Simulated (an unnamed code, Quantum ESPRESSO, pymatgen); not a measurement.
**How much do settings and programs move the PBE cell of PbO2 (Plattnerite)?**

A determination of PbO2 (Plattnerite) (doi:10.1107/S0567740880008813, 1980; from the Crystallography Open Database) has the symmetry P4_2/mnm by its coordinates and, in the standard setting, a = 4.9578 Å, c = 3.3878 Å; the temperature isn't stated. Of 2 other database entries left by a screen for date, conditions and known doubts (one for each paper, copies merged, outliers from papers on other subjects dropped), 2 agree within 0.3 % on the edges; their volumes differ by -0.1 to 0.0 %. The database also has entries of this formula in Pnma, Fm-3m and Pbcn, which weren't examined. The calculations give a static lattice, without the thermal and zero-point expansion that the measured cell holds, so a cell somewhat smaller than measured can be the better one. Before PBE is judged against this, how far do numerical settings and the program move its result?

Calculated with the unnamed code; plane-wave DFT, scalar-relativistic, without spin-orbit coupling; levels PBE, program as each step says.

## 1. The starting structure

Symmetry: P4_2/mnm, No. 136, tetragonal system. Conventional cell: a = 4.958 Å, b = 4.958 Å, c = 3.388 Å, α = 90.00°, β = 90.00°, γ = 90.00°. Nearest to Pb lie 6 O at 2.15 to 2.17 Å. Nearest to O lie 3 Pb at 2.15 to 2.17 Å. Farther neighbours and most contacts between anions are not listed.

Coordinates:

```cif
data_structure
_symmetry_space_group_name_H-M 'P4_2/mnm'
_symmetry_Int_Tables_number 136
_cell_length_a 4.9577
_cell_length_b 4.9577
_cell_length_c 3.3879
_cell_angle_alpha 90.000
_cell_angle_beta 90.000
_cell_angle_gamma 90.000
_cell_volume 83.27
loop_
_atom_site_label
_atom_site_type_symbol
_atom_site_symmetry_multiplicity
_atom_site_Wyckoff_symbol
_atom_site_fract_x
_atom_site_fract_y
_atom_site_fract_z
_atom_site_occupancy
Pb1 Pb 2 a 0.00000 0.00000 0.00000 1
O1 O 4 f 0.30720 0.30720 0.00000 1
```

## 2. PBE, the base run

The work starts with PBE at the base settings of this series. The cutoff is 420 eV.

The input, input.yaml:

```yaml
crystal:
  lattice:
    - [4.9577, 0.0, 0.0]
    - [0.0, 4.9577, 0.0]
    - [0.0, 0.0, 3.3879]
  atoms:
    - { symbol: Pb, position: [0.0, 0.0, 0.0] }
    - { symbol: Pb, position: [0.5, 0.5, 0.5] }
    - { symbol: O, position: [0.3072, 0.3072, 0.0] }
    - { symbol: O, position: [0.1928, 0.8072, 0.5] }
    - { symbol: O, position: [0.6928, 0.6928, 0.0] }
    - { symbol: O, position: [0.8072, 0.1928, 0.5] }
kpoints:
  mp_grid: { grid: [6, 6, 8] }
scf:
  occupations: { method: fermi_dirac, width: 0.05 }
hamiltonian:
  xc: pbe
  pseudopotentials: { kind: paw, paw: { folder: soft_1 } }
relax:
  f_tol: 0.01
  max_steps: 60
  cell: { stress_tol: 0.02 }
output:
  forces: true
  stress: true
  write_density: true
  write_potential: true
  elf: true
  volumetric_format: npy
```

On the command line:

```
> dft run input.yaml --threads 4 --pin off --max-ram 10240MiB --backend cpu --events-out ev --progress --plain --runs-dir out
```

Numbers of over 12 decimals in the logs are rounded to 6 here.

Output:

```text
Engine: dft, aarch64-unknown-linux-gnu
Pseudopotentials: kind: paw
Pseudopotential: Pb, paw, valence charge 14, recommended cutoff 420 eV (normal), soft_1/Pb.paw
Pseudopotential: O, paw, valence charge 6, recommended cutoff 420 eV (normal), soft_1/O.paw
Functional definition: PBE
  parameter kappa = 0.804
  parameter beta = 0.066725
  exchange = pbe_x(kappa = kappa, mu = beta*pi^2/3)
  correlation = pbe_c(beta = beta)
Crystal: 6 atoms, lattice volume = 83.270 Å³
Basis set: ecut = 420 eV, 1623 PW (Γ), exchange–correlation on 72×72×48 points (8 copies of the dense FFT grid, shifted against one another)
Bands: 32, of which v1, the nominal top of the filled ones, is band 26 counted from 1 (25 counted from 0)
Symmetry: 16 space group operations
Space group: P42/mnm (ITA 136), of the structure as read, at distance tolerance 4.4e-5 Å
k-points: 50 of 288
Non-local potential: Pb, projectors of the file, l = 0: 2, l = 1: 2, l = 2: 2, l = 3: 1
Non-local potential: O, projectors of the file, l = 0: 2, l = 1: 2, l = 2: 1
PAW form: soft (Blöchl's): semilocal exchange-correlation on the pseudo side does not see the compensation charge
PAW one-centre angular grid: Pb, 590 points (default); XC on 64 Gauss nodes
PAW one-centre angular grid: O, 110 points (default); XC on 64 Gauss nodes
Initial density: superposition of atomic densities (chi_scale 0.1, normalization cell, long waves kept (reshape's long-wave potential 0.00 eV rms))
Initial wavefunctions: pseudopotential atomic-orbital guess
Functional: x = pbe(κ = 0.804, μ = 0.219515), c = pbe(β = 0.066725)
SCF iter   1: F=—  HF=-26083.295367 eV  |F-HF|=—  |Δ(HF+E_count)|=         —  Δρ=8.48e-2  dr2=4.93e0  ethr=3.10e-3  ⟨swp⟩=6.4  Hψ=7049  notcnv=0
preconditioner: auto → Resta (q_TF=auto, 2.522 Å⁻¹)  ε∞=4.1  [insulator: Δε(μ)=0.568 eV  Ē_g=16.645 eV  σ=0.050 eV  W_gap=0.87  n_scr=18 (ndim 8)  ℏωp=29.3 eV  f_vac=0.000  D(μ)=0.13/eV (n_scr^D=0)  ε∞_Penn≈4.1]
SCF iter   2: F=—  HF=-26082.403318 eV  |F-HF|=—  |Δ(HF+E_count)|=   8.92e-1  Δρ=4.24e-2  dr2=1.20e0  ethr=3.10e-3  ⟨swp⟩=2.9  Hψ=3141  notcnv=0  defer=84
SCF iter   3: F=—  HF=-26082.138855 eV  |F-HF|=—  |Δ(HF+E_count)|=   2.64e-1  Δρ=6.11e-3  dr2=2.82e-2  ethr=2.30e-3  ⟨swp⟩=2.7  Hψ=2386  notcnv=0  defer=84
SCF iter   4: F=—  HF=-26082.145818 eV  |F-HF|=—  |Δ(HF+E_count)|=   6.96e-3  Δρ=1.25e-3  dr2=1.01e-3  ethr=5.43e-5  ⟨swp⟩=3.0  Hψ=3315  notcnv=0  defer=82
SCF iter   5: F=—  HF=-26082.147313 eV  |F-HF|=—  |Δ(HF+E_count)|=   1.49e-3  Δρ=1.91e-4  dr2=3.97e-5  ethr=1.95e-6  ⟨swp⟩=2.5  Hψ=2989  notcnv=0  defer=82
SCF iter   6: F=—  HF=-26082.147203 eV  |F-HF|=—  |Δ(HF+E_count)|=   1.10e-4  Δρ=7.47e-5  dr2=4.80e-6  ethr=7.63e-8  ⟨swp⟩=2.0  Hψ=2631  notcnv=0  defer=82
SCF iter   7: F=—  HF=-26082.147207 eV  |F-HF|=—  |Δ(HF+E_count)|=   4.00e-6  Δρ=1.50e-5  dr2=3.29e-7  ethr=9.23e-9  ⟨swp⟩=2.0  Hψ=2695  notcnv=0  defer=82
SCF iter   8: F=-26082.147207 eV  HF=-26082.147207 eV  |F-HF|=8.58e-9  |Δ(HF+E_count)|=   1.34e-7  Δρ=3.77e-6  dr2=1.16e-8  ethr=1.92e-10  ⟨swp⟩=11.3  Hψ=12047  notcnv=0
SCF 1 converged in 8 iterations: F = -26082.147207 eV  dr2 = 1.16e-8
  greatest PAW one-centre occupation: 0.988 electrons in one spin orbital (limit 2), on the Pb atom at site 1 (counted from 0), in its partial waves of l = 2
relax step   1: F+E_penalty+E_count = -26082.14720726 eV  Δ(F+E_penalty+E_count) = +0.000e0 eV  max|allowed force component| = 4.257e-2 eV/Å  Δτ_max = 0.0000 Å  P = +8.991 GPa  Ω = 83.270 Å³  (8 SCF iters, dr2 threshold 1.00e-7 eV, accepted)
[... from here on, the SCF cycles and remarks between the steps are left out ...]
relax step   2: F+E_penalty+E_count = -26082.27262632 eV  Δ(F+E_penalty+E_count) = -1.254e-1 eV  max|allowed force component| = 3.253e-2 eV/Å  Δτ_max = 0.0021 Å  P = -0.482 GPa  Ω = 88.822 Å³  energy of the carried Pulay correction = -1.216e-2 eV  (7 SCF iters, dr2 threshold 6.00e-7 eV, accepted)
relax step   3: F+E_penalty+E_count = -26082.27407505 eV  Δ(F+E_penalty+E_count) = -1.449e-3 eV  max|allowed force component| = 2.802e-2 eV/Å  Δτ_max = 0.0000 Å  P = -0.063 GPa  Ω = 88.574 Å³  energy of the carried Pulay correction = -1.163e-2 eV  (4 SCF iters, dr2 threshold 6.00e-7 eV, accepted)
relax step   4: F+E_penalty+E_count = -26082.27435235 eV  Δ(F+E_penalty+E_count) = -2.773e-4 eV  max|allowed force component| = 1.021e-3 eV/Å  Δτ_max = 0.0028 Å  P = -0.018 GPa  Ω = 88.584 Å³  energy of the carried Pulay correction = -1.165e-2 eV  (5 SCF iters, dr2 threshold 2.10e-7 eV, accepted)
relax step   5: F+E_penalty+E_count = -26082.27446899 eV  Δ(F+E_penalty+E_count) = -1.166e-4 eV  max|allowed force component| = 4.548e-4 eV/Å  Δτ_max = 0.0001 Å  P = +0.037 GPa  Ω = 88.593 Å³  energy of the carried Pulay correction = -1.167e-2 eV  (4 SCF iters, dr2 threshold 9.88e-8 eV, accepted)
relax step   6: F+E_penalty+E_count = -26082.27441018 eV  Δ(F+E_penalty+E_count) = +5.882e-5 eV  max|allowed force component| = 1.103e-5 eV/Å  Δτ_max = 0.0000 Å  P = +0.000 GPa  Ω = 88.623 Å³  energy of the carried Pulay correction = -1.173e-2 eV  (5 SCF iters, dr2 threshold 4.23e-9 eV, accepted)
relax step   7: F+E_penalty+E_count = -26082.29155387 eV  Δ(F+E_penalty+E_count) = -1.714e-2 eV  max|allowed force component| = 2.587e-4 eV/Å  Δτ_max = 0.0000 Å  P = +0.336 GPa  Ω = 88.623 Å³  stress off target by 3.76e-1 GPa  SCF on the basis re-selected at this cell (its energy is not comparable with the rows above)  (8 SCF iters)
relax step   8: F+E_penalty+E_count = -26082.29127575 eV  Δ(F+E_penalty+E_count) = +2.781e-4 eV  max|allowed force component| = 3.456e-4 eV/Å  Δτ_max = 0.0005 Å  P = +0.019 GPa  Ω = 88.900 Å³  energy of the carried Pulay correction = -6.439e-4 eV  (5 SCF iters, dr2 threshold 3.54e-7 eV, accepted)
relax step   9: F+E_penalty+E_count = -26082.29122868 eV  Δ(F+E_penalty+E_count) = +4.707e-5 eV  max|allowed force component| = 4.691e-5 eV/Å  Δτ_max = 0.0001 Å  P = -0.001 GPa  Ω = 88.921 Å³  energy of the carried Pulay correction = -6.930e-4 eV  (5 SCF iters, dr2 threshold 1.53e-9 eV, accepted)
relax step  10: F+E_penalty+E_count = -26082.29195480 eV  Δ(F+E_penalty+E_count) = -7.261e-4 eV  max|allowed force component| = 6.066e-5 eV/Å  Δτ_max = 0.0000 Å  P = +0.005 GPa  Ω = 88.921 Å³  stress off target by 9.44e-3 GPa  SCF on the basis re-selected at this cell (its energy is not comparable with the rows above)  (5 SCF iters)
basis re-selected at this cell: Δ(F+E_penalty+E_count) = -7.261e-4 eV, ΔP = +0.006 GPa vs the last step (what re-selecting the basis moved, of the pressure what is left beyond the Pulay correction that the steps carried, after the strain that the cell walked since its last selection, with what the two solves' SCF thresholds leave and, on support functions, any second-order correction that the steps lacked; it is no m [...]
SCF converged after 5 iterations
Free energy (F): -26082.291955 eV
Harris-Foulkes:  -26082.291955 eV  (|F-HF|=1.09e-11)
Internal energy: -26082.286841 eV  (E = F + TS)
E sigma→0 (E₀):  -26082.289398 eV
Entropy (-TS):   -0.005113 eV (-0.852 meV/atom)
Fermi energy:    7.422289 eV
--- Per-component energies (eV) ---
  E_band       = -111.397202
  E_kinetic    = 1257.239313
  E_local      = -3445.172979  (includes V_loc(G=0)·N_el)
  E_nonlocal   = 835.162741
  E_hartree    = 1308.649535
  E_xc         = -684.443936
  E_vxc        = -625.598866  (∫ρ·V_xc dr)
  E_paw        = -21461.845601  (= ΣΔE_a)
  E_vpaw       = -750.329477  (= ΣTr[D̂ρ^β])
  E_aug_tail   = 0.002900  (compensation charges beyond the density's cutoff)
  E_ewald      = -3891.878814
  E_smearing   = -0.005113  (= −TS)
  E_closure    = -0.000000  (closes the sum)
  Σ components = -26082.291955   (vs F -26082.291955, Δ=0.00e0)
--- Forces (eV/Å), atoms counted from 1 ---
  atom   1  Pb    -0.00000000    -0.00000000     0.00000000
  atom   2  Pb     0.00000000     0.00000000     0.00000000
  atom   3  O      0.00006066     0.00006066     0.00000000
  atom   4  O     -0.00006066     0.00006066     0.00000000
  atom   5  O     -0.00006066    -0.00006066     0.00000000
  atom   6  O      0.00006066    -0.00006066     0.00000000
  max |Σ_I F_I| component: 1.73e-18 eV/Å
--- Stress (GPa, compression-positive) ---
        0.009440       0.000000       0.000000
        0.000000       0.009440       0.000000
        0.000000       0.000000      -0.004529
  P = ⅓ Tr σ = 0.0048 GPa (0.048 kbar)
--- Band table (eV; the first three rows and the last of 50) ---
  k-point 0: bands = [... 22 lower, 6.7587, 6.7587, 6.8385, 6.8385, 7.4746, 11.2717, 13.1523, 13.1523, ... 2 higher]
  k-point 1: bands = [... 22 lower, 6.2629, 6.9080, 6.9080, 7.3844, 7.4988, 11.3806, 13.6859, 13.6859, ... 2 higher]
  k-point 2: bands = [... 22 lower, 5.7172, 6.8660, 6.8660, 7.1328, 8.8513, 11.4904, 14.8678, 14.8678, ... 2 higher]
  k-point 49: bands = [... 22 lower, 6.7616, 6.7616, 6.9037, 6.9037, 9.9301, 9.9301, 15.5126, 15.5126, ... 2 higher]
--- Relaxed structure (8 steps of the walk, 8 accepted, 2 SCFs on fresh bases) ---
  F+E_penalty+E_count = -26082.29195480 eV   max|allowed force component| = 6.066e-5 eV/Å   (the final SCF, on the basis selected at the relaxed cell)
  cell:  # Å, volume = 88.9207 Å³
    - [5.082340, 0, 0.0]
    - [0, 5.082340, 0.0]
    - [0.0, 0.0, 3.442512]
  atoms:
    - { symbol: Pb, position: [0, 0, 0.0] }
    - { symbol: Pb, position: [0.5, 0.5, 0.5] }
    - { symbol: O, position: [0.307986, 0.307986, 0.0] }
    - { symbol: O, position: [0.192014, 0.807986, 0.5] }
    - { symbol: O, position: [0.692014, 0.692014, 0.0] }
    - { symbol: O, position: [0.807986, 0.192014, 0.5] }
```

Wall time 22 s (4 threads of Arm Neoverse V1, shared host); peak memory 0.46 GiB.

The steps of the relaxation:

| step | energy less that of the first step (eV) | largest force component (eV/Å) | pressure (GPa) | volume (Å³) |
| --- | --- | --- | --- | --- |
| 1 | 0.0000 | 0.0426 | 8.99 | 83.27 |
| 2 | -0.1254 | 0.0325 | -0.48 | 88.82 |
| 3 | -0.1269 | 0.0280 | -0.06 | 88.57 |
| 4 | -0.1271 | 0.0010 | -0.02 | 88.58 |
| 5 | -0.1273 | 0.0005 | 0.04 | 88.59 |
| 6 | -0.1272 | 0.0000 | 0.00 | 88.62 |
| 7* | -0.1443 | 0.0003 | 0.34 | 88.62 |
| 8 | -0.1441 | 0.0003 | 0.02 | 88.90 |
| 9 | -0.1440 | 0.0000 | 0.00 | 88.92 |
| 10* | -0.1447 | 0.0001 | 0.00 | 88.92 |

Relaxation steps marked * repeat the geometry before them on a plane-wave basis chosen anew for their cell, so energy and pressure can jump there.

The run keeps the 16 symmetry operations that it works with, so distortions that break them were not tested.

| conventional cell, symmetrised | before | after | change |
| --- | --- | --- | --- |
| a (Å) | 4.958 | 5.082 | +2.5 % |
| b (Å) | 4.958 | 5.082 | +2.5 % |
| c (Å) | 3.388 | 3.443 | +1.6 % |
| volume (Å³/atom) | 13.88 | 14.82 | +6.8 % |

Final coordinates:

```
Pb O
1.0
     5.08234    0.00000    0.00000
     0.00000    5.08234    0.00000
     0.00000    0.00000    3.44251
Pb O
2 4
Direct
  0.00000 0.00000 0.00000
  0.50000 0.50000 0.50000
  0.30799 0.30799 0.00000
  0.19201 0.80799 0.50000
  0.69201 0.69201 0.00000
  0.80799 0.19201 0.50000
```

Conventional cell: a = 5.0823 Å (+2.51 %), c = 3.4425 Å (+1.61 %); volume 14.820 Å³ an atom.

PBE: volume error +6.8 %.

## 3. PBE, k-mesh 4×4×6

This run takes the base input with another k-mesh, to see whether the cell has converged in Brillouin-zone sampling.

Edit input.yaml of step 2 so:

```diff
@@ -13,3 +13,3 @@
 kpoints:
-  mp_grid: { grid: [6, 6, 8] }
+  mp_grid: { grid: [4, 4, 6] }
 scf:
@@ -26,5 +26 @@
   stress: true
-  write_density: true
-  write_potential: true
-  elf: true
-  volumetric_format: npy
```

Output:

```text
[...]
Crystal: 6 atoms, lattice volume = 83.270 Å³
Basis set: ecut = 420 eV, 1623 PW (Γ), exchange–correlation on 72×72×48 points (8 copies of the dense FFT grid, shifted against one another)
Bands: 32, of which v1, the nominal top of the filled ones, is band 26 counted from 1 (25 counted from 0)
Symmetry: 16 space group operations
[...]
k-points: 24 of 96
[...]
cell:  # Å, volume = 88.8341 Å³
    - [5.079886, 0, 0.0]
    - [0, 5.079886, 0.0]
    - [0.0, 0.0, 3.442485]
  atoms:
    - { symbol: Pb, position: [0, 0, 0.0] }
    - { symbol: Pb, position: [0.500000, 0.5, 0.500000] }
    - { symbol: O, position: [0.308024, 0.308024, 0.0] }
    - { symbol: O, position: [0.191976, 0.808024, 0.500000] }
    - { symbol: O, position: [0.691976, 0.691976, 0.0] }
    - { symbol: O, position: [0.808024, 0.191976, 0.500000] }
[key lines of the parts left out:]
SCF converged after 5 iterations
Free energy (F): -26082.296703 eV
Fermi energy:    7.464642 eV
P = ⅓ Tr σ = 0.0054 GPa (0.054 kbar)
```

Wall time 9.8 s (4 threads); peak memory 0.42 GiB; 35 s of CPU time.

Conventional cell: a = 5.0799 Å (+2.46 %), c = 3.4425 Å (+1.61 %); volume 14.806 Å³ an atom.

PBE, k-mesh 4×4×6: volume error +6.7 %, against +6.8 % for PBE; the edges move by 0.05 % at most.

## 4. PBE, cutoff 600 eV

This run takes the base input with another plane-wave cutoff. Stress converges more slowly with the basis than energy does, so cells feel a low cutoff first.

Edit input.yaml of step 3 so:

```diff
@@ -13,3 +13,3 @@
 kpoints:
-  mp_grid: { grid: [4, 4, 6] }
+  mp_grid: { grid: [6, 6, 8] }
 scf:
@@ -26 +26,3 @@
   stress: true
+basis:
+  ecutwfc: 600
```

Output:

```text
[...]
Crystal: 6 atoms, lattice volume = 83.270 Å³
Basis set: ecut = 600 eV, 2741 PW (Γ), exchange–correlation on 80×80×60 points (8 copies of the dense FFT grid, shifted against one another)
Bands: 32, of which v1, the nominal top of the filled ones, is band 26 counted from 1 (25 counted from 0)
Symmetry: 16 space group operations
[...]
k-points: 50 of 288
[...]
cell:  # Å, volume = 88.9219 Å³
    - [5.082737, 0, 0.0]
    - [0, 5.082737, 0.0]
    - [0.0, 0.0, 3.442021]
  atoms:
    - { symbol: Pb, position: [0, 0, 0.0] }
    - { symbol: Pb, position: [0.500000, 0.500000, 0.5] }
    - { symbol: O, position: [0.307989, 0.307989, 0.0] }
    - { symbol: O, position: [0.192011, 0.807989, 0.5] }
    - { symbol: O, position: [0.692011, 0.692011, 0.0] }
    - { symbol: O, position: [0.807989, 0.192011, 0.5] }
[key lines of the parts left out:]
SCF converged after 5 iterations
Free energy (F): -26082.308389 eV
Fermi energy:    7.421753 eV
P = ⅓ Tr σ = 0.0021 GPa (0.021 kbar)
```

It took 20 s on 4 threads; peak memory 0.56 GiB; 78 s of CPU time.

Conventional cell: a = 5.0827 Å (+2.52 %), c = 3.4420 Å (+1.60 %); volume 14.820 Å³ an atom.

PBE, cutoff 600 eV: volume error +6.8 %, against +6.8 % for PBE; the edges move by 0.01 % at most.

## 5. PBE, k-mesh 8×8×10

This run takes the base input with another k-mesh, to see whether the cell has converged in Brillouin-zone sampling.

Edit input.yaml of step 4 so:

```diff
@@ -13,3 +13,3 @@
 kpoints:
-  mp_grid: { grid: [6, 6, 8] }
+  mp_grid: { grid: [8, 8, 10] }
 scf:
@@ -26,3 +26 @@
   stress: true
-basis:
-  ecutwfc: 600
```

Output:

```text
[...]
Crystal: 6 atoms, lattice volume = 83.270 Å³
Basis set: ecut = 420 eV, 1623 PW (Γ), exchange–correlation on 72×72×48 points (8 copies of the dense FFT grid, shifted against one another)
Bands: 32, of which v1, the nominal top of the filled ones, is band 26 counted from 1 (25 counted from 0)
Symmetry: 16 space group operations
[...]
k-points: 90 of 640
[...]
cell:  # Å, volume = 88.9266 Å³
    - [5.081224, 0, 0.0]
    - [0, 5.081224, 0.0]
    - [0.0, 0.0, 3.444252]
  atoms:
    - { symbol: Pb, position: [0, 0, 0.0] }
    - { symbol: Pb, position: [0.500000, 0.500000, 0.5] }
    - { symbol: O, position: [0.307977, 0.307977, 0.0] }
    - { symbol: O, position: [0.192023, 0.807977, 0.5] }
    - { symbol: O, position: [0.692023, 0.692023, 0.0] }
    - { symbol: O, position: [0.807977, 0.192023, 0.5] }
[key lines of the parts left out:]
SCF converged after 5 iterations
Free energy (F): -26082.292222 eV
Fermi energy:    7.416060 eV
P = ⅓ Tr σ = 0.0056 GPa (0.056 kbar)
```

Elapsed: 36 s, on 4 threads; peak memory 0.52 GiB.

Conventional cell: a = 5.0812 Å (+2.49 %), c = 3.4442 Å (+1.67 %); volume 14.821 Å³ an atom.

PBE, k-mesh 8×8×10: volume error +6.8 %, against +6.8 % for PBE; the edges move by 0.05 % at most.

## 6. PBE, smearing 0.01 eV

This run takes the base input with another smearing width, since occupation smearing acts like an electronic temperature.

Edit input.yaml of step 5 so:

```diff
@@ -13,5 +13,5 @@
 kpoints:
-  mp_grid: { grid: [8, 8, 10] }
+  mp_grid: { grid: [6, 6, 8] }
 scf:
-  occupations: { method: fermi_dirac, width: 0.05 }
+  occupations: { method: fermi_dirac, width: 0.01 }
 hamiltonian:
```

Output:

```text
[...]
Crystal: 6 atoms, lattice volume = 83.270 Å³
Basis set: ecut = 420 eV, 1623 PW (Γ), exchange–correlation on 72×72×48 points (8 copies of the dense FFT grid, shifted against one another)
Bands: 32, of which v1, the nominal top of the filled ones, is band 26 counted from 1 (25 counted from 0)
Symmetry: 16 space group operations
[...]
k-points: 50 of 288
[...]
cell:  # Å, volume = 88.9076 Å³
    - [5.082752, 0, 0.0]
    - [0, 5.082752, 0.0]
    - [0.0, 0.0, 3.441447]
  atoms:
    - { symbol: Pb, position: [0, 0, 0.0] }
    - { symbol: Pb, position: [0.5, 0.5, 0.5] }
    - { symbol: O, position: [0.307997, 0.307997, 0.0] }
    - { symbol: O, position: [0.192003, 0.807997, 0.5] }
    - { symbol: O, position: [0.692003, 0.692003, 0.0] }
    - { symbol: O, position: [0.807997, 0.192003, 0.5] }
[key lines of the parts left out:]
SCF converged after 6 iterations
Free energy (F): -26082.289445 eV
Fermi energy:    7.391581 eV
P = ⅓ Tr σ = 0.0043 GPa (0.043 kbar)
```

It took 21 s on 4 threads; peak memory 0.45 GiB; 79 s of CPU time.

Conventional cell: a = 5.0827 Å (+2.52 %), c = 3.4415 Å (+1.58 %); volume 14.818 Å³ an atom.

PBE, smearing 0.01 eV: volume error +6.8 %, against +6.8 % for PBE; the edges move by 0.03 % at most.

(Part 1 of 2 ends here.)

[Logs are printed without paths, hosts, clocks, repeated set-up lines and the standing remarks that a program may print on its own settings, such as how far it seeks lower states.]

[Hosts, paths, dates, database ids (printed as entryN), source tags and the programs' standing remarks are cut or masked in the printed files.]

[Quantum ESPRESSO's closing line is left out.]

[This study's Quantum ESPRESSO runs used version 7.5.]
